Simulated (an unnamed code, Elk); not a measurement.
**Cost against accuracy in the optics of TeWSe (model structure)**

How far do the settings move the optical read-outs of TeWSe (model structure)? The structure is a model built here, which may or may not match a known phase. The cell is first relaxed with the unnamed code.

Calculated with Elk 11.2.3 (patched build); DFT, PBE, all-electron APW+lo, Dirac cores, scalar-relativistic bands, independent-particle optical response without local fields.

### 1. Set-up

The cell holds 3 atoms: 1 W, 1 Te and 1 Se. Cell: a = 3.429 Å, b = 3.429 Å, c = 30.708 Å, α = 90.0°, β = 90.0°, γ = 120.0°. The Te of the upper face replaced by Se in a single layer of Te2W. Vacuum lies along c. The height across the vacuum is the one that the program set for its solve, not the one typed.

### 2. Relaxation

The structure was built or cut out here, so it is relaxed before any spectrum is computed.

This step: DFT, PBE, plane-wave PAW, default files, scalar-relativistic, relaxation (unnamed code).

The input, input.yaml:

```yaml
crystal:
  lattice:
    - [3.4289019093, 2.9e-09, 0.0]
    - [-1.7144509572, 2.9695161591, 0.0]
    - [0.0, 0.0, 19.58657358]
  atoms:
    - { symbol: W, position: [0.6666666667, 0.3333333333, 0.5] }
    - { symbol: Te, position: [0.0, 0.0, 0.41182941] }
    - { symbol: Se, position: [0.0, 0.0, 0.58817059] }
  periodic: [true, true, false]
kpoints:
  mp_grid: { grid: [8, 8, 1] }
scf:
  occupations: { method: fermi_dirac, width: 0.05 }
hamiltonian:
  xc: pbe
output:
  forces: true
  stress: true
relax:
  f_tol: 0.02
  max_steps: 50
  cell: {}
```

The run is started by

```bash
$ dft run input.yaml --threads 4 --pin off --max-ram 8192MiB --backend cpu --events-out ev --progress --plain --runs-dir out
```

Numbers of over 12 decimals in the logs are rounded to 6 here.

What it wrote:

```text
[...]
cell:  # Å, volume = 314.2128 Å³
    - [3.437336, 2.929431228541292e-9, 0]
    - [-1.718668, 2.976820, 0]
    - [0, 0, 30.707839]
  atoms:
    - { symbol: W, position: [0.666667, 0.333333, 0.321620] }
    - { symbol: Te, position: [1.2335811382928865e-17, 2.055968564898535e-18, 0.260640] }
    - { symbol: Se, position: [1.2335811382928865e-17, 2.0559685648985344e-18, 0.374495] }
[key lines of the parts left out:]
SCF converged after 8 iterations
Free energy (F): -22834.706123 eV
Fermi energy:    -4.243200 eV
P = ½ c Tr σ = -0.0026 N/m
```

Wall time 12 s (4 threads of Arm Neoverse V2, shared host); peak memory 0.61 GiB; 44 s of CPU time.

With the open boundary the program solves in a cell lengthened to 30.7 Å along the normal; volumes below are of that cell.

Step by step:

```csv
step,energy less that of the first step (eV),largest force component (eV/Å),volume (Å³)
1,0.0000,3.3019,312.67
2,0.1135,3.4396,314.77
3,-0.1990,0.5620,315.23
4,-0.2113,0.1511,315.93
5,-0.2124,0.0513,313.76
6,-0.2125,0.0003,314.21
7*,-0.2125,0.0004,314.21
```

Relaxation steps marked * repeat the geometry before them on a plane-wave basis chosen anew for their cell, so energy and pressure can jump there. Relaxation step 2 was tried and not accepted.

Forces are held to the 6 operations that the run works with; a distortion that breaks them can't arise in this run.

```csv
cell as run,before,after,change
a (Å),3.429,3.437,+0.2 %
b (Å),3.429,3.437,+0.2 %
```

The atoms that moved most (Å, along periodic axes as changes of fractional coordinates times the final cell, across vacuum about the mean position):

```csv
atom,dx,dy,dz,length
W1,0.000,0.000,0.083,0.083
Te2,0.000,0.000,-0.063,0.063
Se3,0.000,0.000,-0.020,0.020
```

The relaxed structure:

```cif
data_structure
_symmetry_space_group_name_H-M 'P 1'
_symmetry_Int_Tables_number 1
_cell_length_a 3.4373
_cell_length_b 3.4373
_cell_length_c 30.7078
_cell_angle_alpha 90.000
_cell_angle_beta 90.000
_cell_angle_gamma 120.000
_cell_volume 314.21
loop_
_atom_site_label
_atom_site_type_symbol
_atom_site_fract_x
_atom_site_fract_y
_atom_site_fract_z
_atom_site_occupancy
W1 W 0.66667 0.33333 0.32162 1
Te2 Te 0.00000 0.00000 0.26064 1
Se3 Se 0.00000 0.00000 0.37449 1
```

The relaxation ends with a largest force component of 3.8e-4 eV/Å.

### 3. Ground state

The self-consistent density comes first; it also tells whether there is a gap, which decides the occupations and the need for a Drude term.

This step: DFT, PBE, all-electron APW+lo, Dirac cores, scalar-relativistic bands, ground state (Elk 11.2.3 (patched build)).

The cell differs from the one that the last finished run ended in (c 30.708 → 19.587 Å).

The input, elk.in:

```
tasks
  0
  120

xctype
  20

nempty
  30

lorbcnd
  .true.

rgkmax
  7.0

swidth
  0.0018375

maxscl
  100

epsengy
  1e-05

sppath
  './'

avec
  6.495623964816 0.000000005468 0.000000000000
  -3.247811987143 5.625375364227 0.000000000000
  0.000000000000 0.000000000000 37.013259786031

atoms
  3
  'W.in'
  1
  0.666666666667 0.333333333333 0.506353324800   0.000 0.000 0.000
  'Te.in'
  1
  0.000000000000 0.000000000000 0.410749162100   0.000 0.000 0.000
  'Se.in'
  1
  0.000000000000 0.000000000000 0.589250837900   0.000 0.000 0.000

ngridk
  19 19 1
```

The run is started by

```bash
$ OMP_NUM_THREADS=4 elk
```

What it wrote:

```text
┌─────────────────────────┐
│ Elk code version 11.2.3 │
└─────────────────────────┘

All units are atomic (Hartree, Bohr, etc.)

┌─────────────────────────────────────────────────┐
│ Ground-state run starting from atomic densities │
└─────────────────────────────────────────────────┘

Lattice vectors :
   6.495623965      0.5468000000E-08   0.000000000
  -3.247811987       5.625375364       0.000000000
   0.000000000       0.000000000       37.01325979

Reciprocal lattice vectors :
  0.9672951110      0.5584680938      -0.000000000
[...]
species : 2 (Te)
   atom 1                    :    49.98764820     (  0.5014081935E-03)
  species : 3 (Se)
   atom 1                    :    31.97475469     (  0.1984887105E-03)
 total in muffin-tins        :    153.9989142
 total calculated charge     :    159.9975278
 total charge                :    160.0000000
 error                       :   0.2472155640E-02

┌──────────────────────────────┐
│ Self-consistent loop stopped │
└──────────────────────────────┘

Warning : core states of species 2 leak from the muffin-tin :   0.5014081935E-03

Warning : core states of species 3 leak from the muffin-tin :   0.1984887105E-03

Wrote STATE.OUT
[key lines of the parts left out:]
total energy                :     -25393.295359922
```

Read-outs, printed or worked out from the files:

```
total energy           : -25393 Ha
Fermi energy           : 0.05812 eV
DOS at the Fermi level : 1.51e-6 states/eV/cell
gap on the k-mesh      : 1.423 eV
direct gap on the mesh : 1.423 eV
```

There is a gap, 1.42 eV on this mesh (points off the mesh can give less), so no carriers' term is needed.

### 4. Independent particles

With the density converged, the vertical transitions are summed over the zone.

This step: DFT, PBE, all-electron APW+lo, Dirac cores, scalar-relativistic bands, independent-particle optical response without local fields (Elk 11.2.3 (patched build)).

elk.in, as its differences from that of step 3:

```diff
@@ -1,4 +1,7 @@
 tasks
-  0
-  120
+  121
+
+optcomp
+  1 1
+  3 3
 
@@ -17,9 +20,7 @@
 swidth
-  0.0018375
+  0.0055124
 
-maxscl
-  100
-
-epsengy
-  1e-05
+wplot
+  400 100 0
+  0.0 0.55124
```

The run is started by

```bash
$ OMP_NUM_THREADS=4 elk
```

What it wrote:

```text
┌─────────────────────────────────┐
│ Elk code version 11.2.3 started │
└─────────────────────────────────┘

Info(readinput): the functional depends on the density's gradient
 muffin-tin radial points multiplied by    2.00000
 (not where nrmtscf is given)

┌────────────────────┐
│ Current task : 121 │
└────────────────────┘
Info(checkmt): changed muffin-tin radius of species 1 (W) from   2.8000 to   2.5443
Info(checkmt): changed muffin-tin radius of species 2 (Te) from   2.6000 to   2.5619
Info(checkmt): changed muffin-tin radius of species 3 (Se) from   2.4000 to   2.2133

Info(findsymcrys): atomic basis shift (lattice) :
  0.3333333333      0.6666666667      0.4936466752
See GEOMETRY.OUT for new atomic positions

Info(dielectric):
 dielectric tensor written to EPSILON_ij.OUT
 optical conductivity written to SIGMA_ij.OUT
 for components
  i = 1, j = 1
  i = 3, j = 3

┌──────────────────┐
│ Elk code stopped │
└──────────────────┘
```

Numbers from this step:

```
static polarisability along x : 8.920 Å
strongest absorbance peak     : 3.528 eV
peak absorbance               : 19.36 %
```

Values under the direct gap are tails of Lorentzian lines. The absorbance of the free sheet, E ∥ x by photon energy; read off at these points:

```csv
photon energy (eV),"absorbance of the free sheet, E ∥ x (%)"
0.00,0
0.50,0.0641
1.00,0.429
1.50,3.54
2.00,8.96
2.50,11.7
3.00,17.3
3.50,19.2
4.00,17.4
4.50,17.7
4.65,17.8
5.00,15.8
5.50,15.7
5.66,17.0
6.00,16.4
6.50,10.1
7.00,10.9
7.50,9.41
8.00,11.1
8.50,11.6
8.93,13.5
9.00,13.3
9.50,13.2
10.00,12.1
10.50,11.9
11.00,9.50
11.50,9.51
12.00,7.89
12.50,7.32
13.00,7.46
13.50,6.44
14.00,5.66
14.50,5.74
```

The most distinct maxima of the absorbance of the free sheet, E ∥ x lie at 3.52 and 8.93 eV, the highest at 3.52 eV. 

### 5. RPA with local fields

Local fields let the induced charge screen the field inside the cell, which as a rule lowers ε, most along directions where the density is uneven.

This step: DFT, PBE, all-electron APW+lo, Dirac cores, scalar-relativistic bands, RPA, optical limit (Elk 11.2.3 (patched build)).

elk.in, as its differences from that of step 4:

```diff
@@ -1,3 +1,9 @@
 tasks
-  121
+  320
+
+fxctype
+  1
+
+gmaxrf
+  2.2
```

The run is started by

```bash
$ OMP_NUM_THREADS=4 elk
```

What it wrote:

```text

```

The run was cut off at its time limit.

### 6. Loss at finite momentum

The inverse dielectric function at finite momentum is what electrons and inelastic X-rays measure.

This step: DFT, PBE, all-electron APW+lo, Dirac cores, scalar-relativistic bands, RPA, finite momentum transfer (Elk 11.2.3 (patched build)).

elk.in, as its differences from that of step 5:

```diff
@@ -9,5 +9,4 @@
 
-optcomp
-  1 1
-  3 3
+vecql
+  0.263157894737 0.000000000000 0.000000000000
 
@@ -30,3 +29,3 @@
   400 100 0
-  0.0 0.55124
+  0.0 1.10248
```

The run is started by

```bash
$ OMP_NUM_THREADS=4 elk
```

What it wrote:

```text

```

The run was cut off at its time limit.

### 7. Outcome

| Quantity | Value |
| --- | --- |
| static polarisability along x | 8.92 Å |
| strongest absorbance peak | 3.53 eV |
| peak absorbance | 19.4 % |

In the base run the highest peak of the absorbance is 19.4 % of normally incident light, at 3.53 eV (E ∥ x, up to 15 eV). Excitons and phonon-assisted transitions are missing, and so are local fields; PBE gaps are as a rule too small, which pulls the onset down and the polarisability up. Spin-orbit coupling is left out although heavy atoms are present. The sum runs over mesh points, so small or evenly spaced maxima can still be ripples of the mesh. In the base run the cell is 19.6 Å high, and the in-plane polarisability is (ε − 1) times that height over 4π; a run in another cell uses its own height. The mesh misses the corner K of the hexagonal zone, so gaps read from it can be too wide where band edges lie there. Besides steps told in other documents, this task had 3 steps that ran out of time; those not told in a step above aren't shown.

[Machine, clock and banner lines and Python warnings are left out of the logs.]

[Logs are printed without paths, hosts, clocks, repeated set-up lines and the standing remarks that a program may print on its own settings, such as how far it seeks lower states.]

[Hosts, paths, dates, database ids (printed as entryN), source tags and the programs' standing remarks are cut or masked in the printed files.]
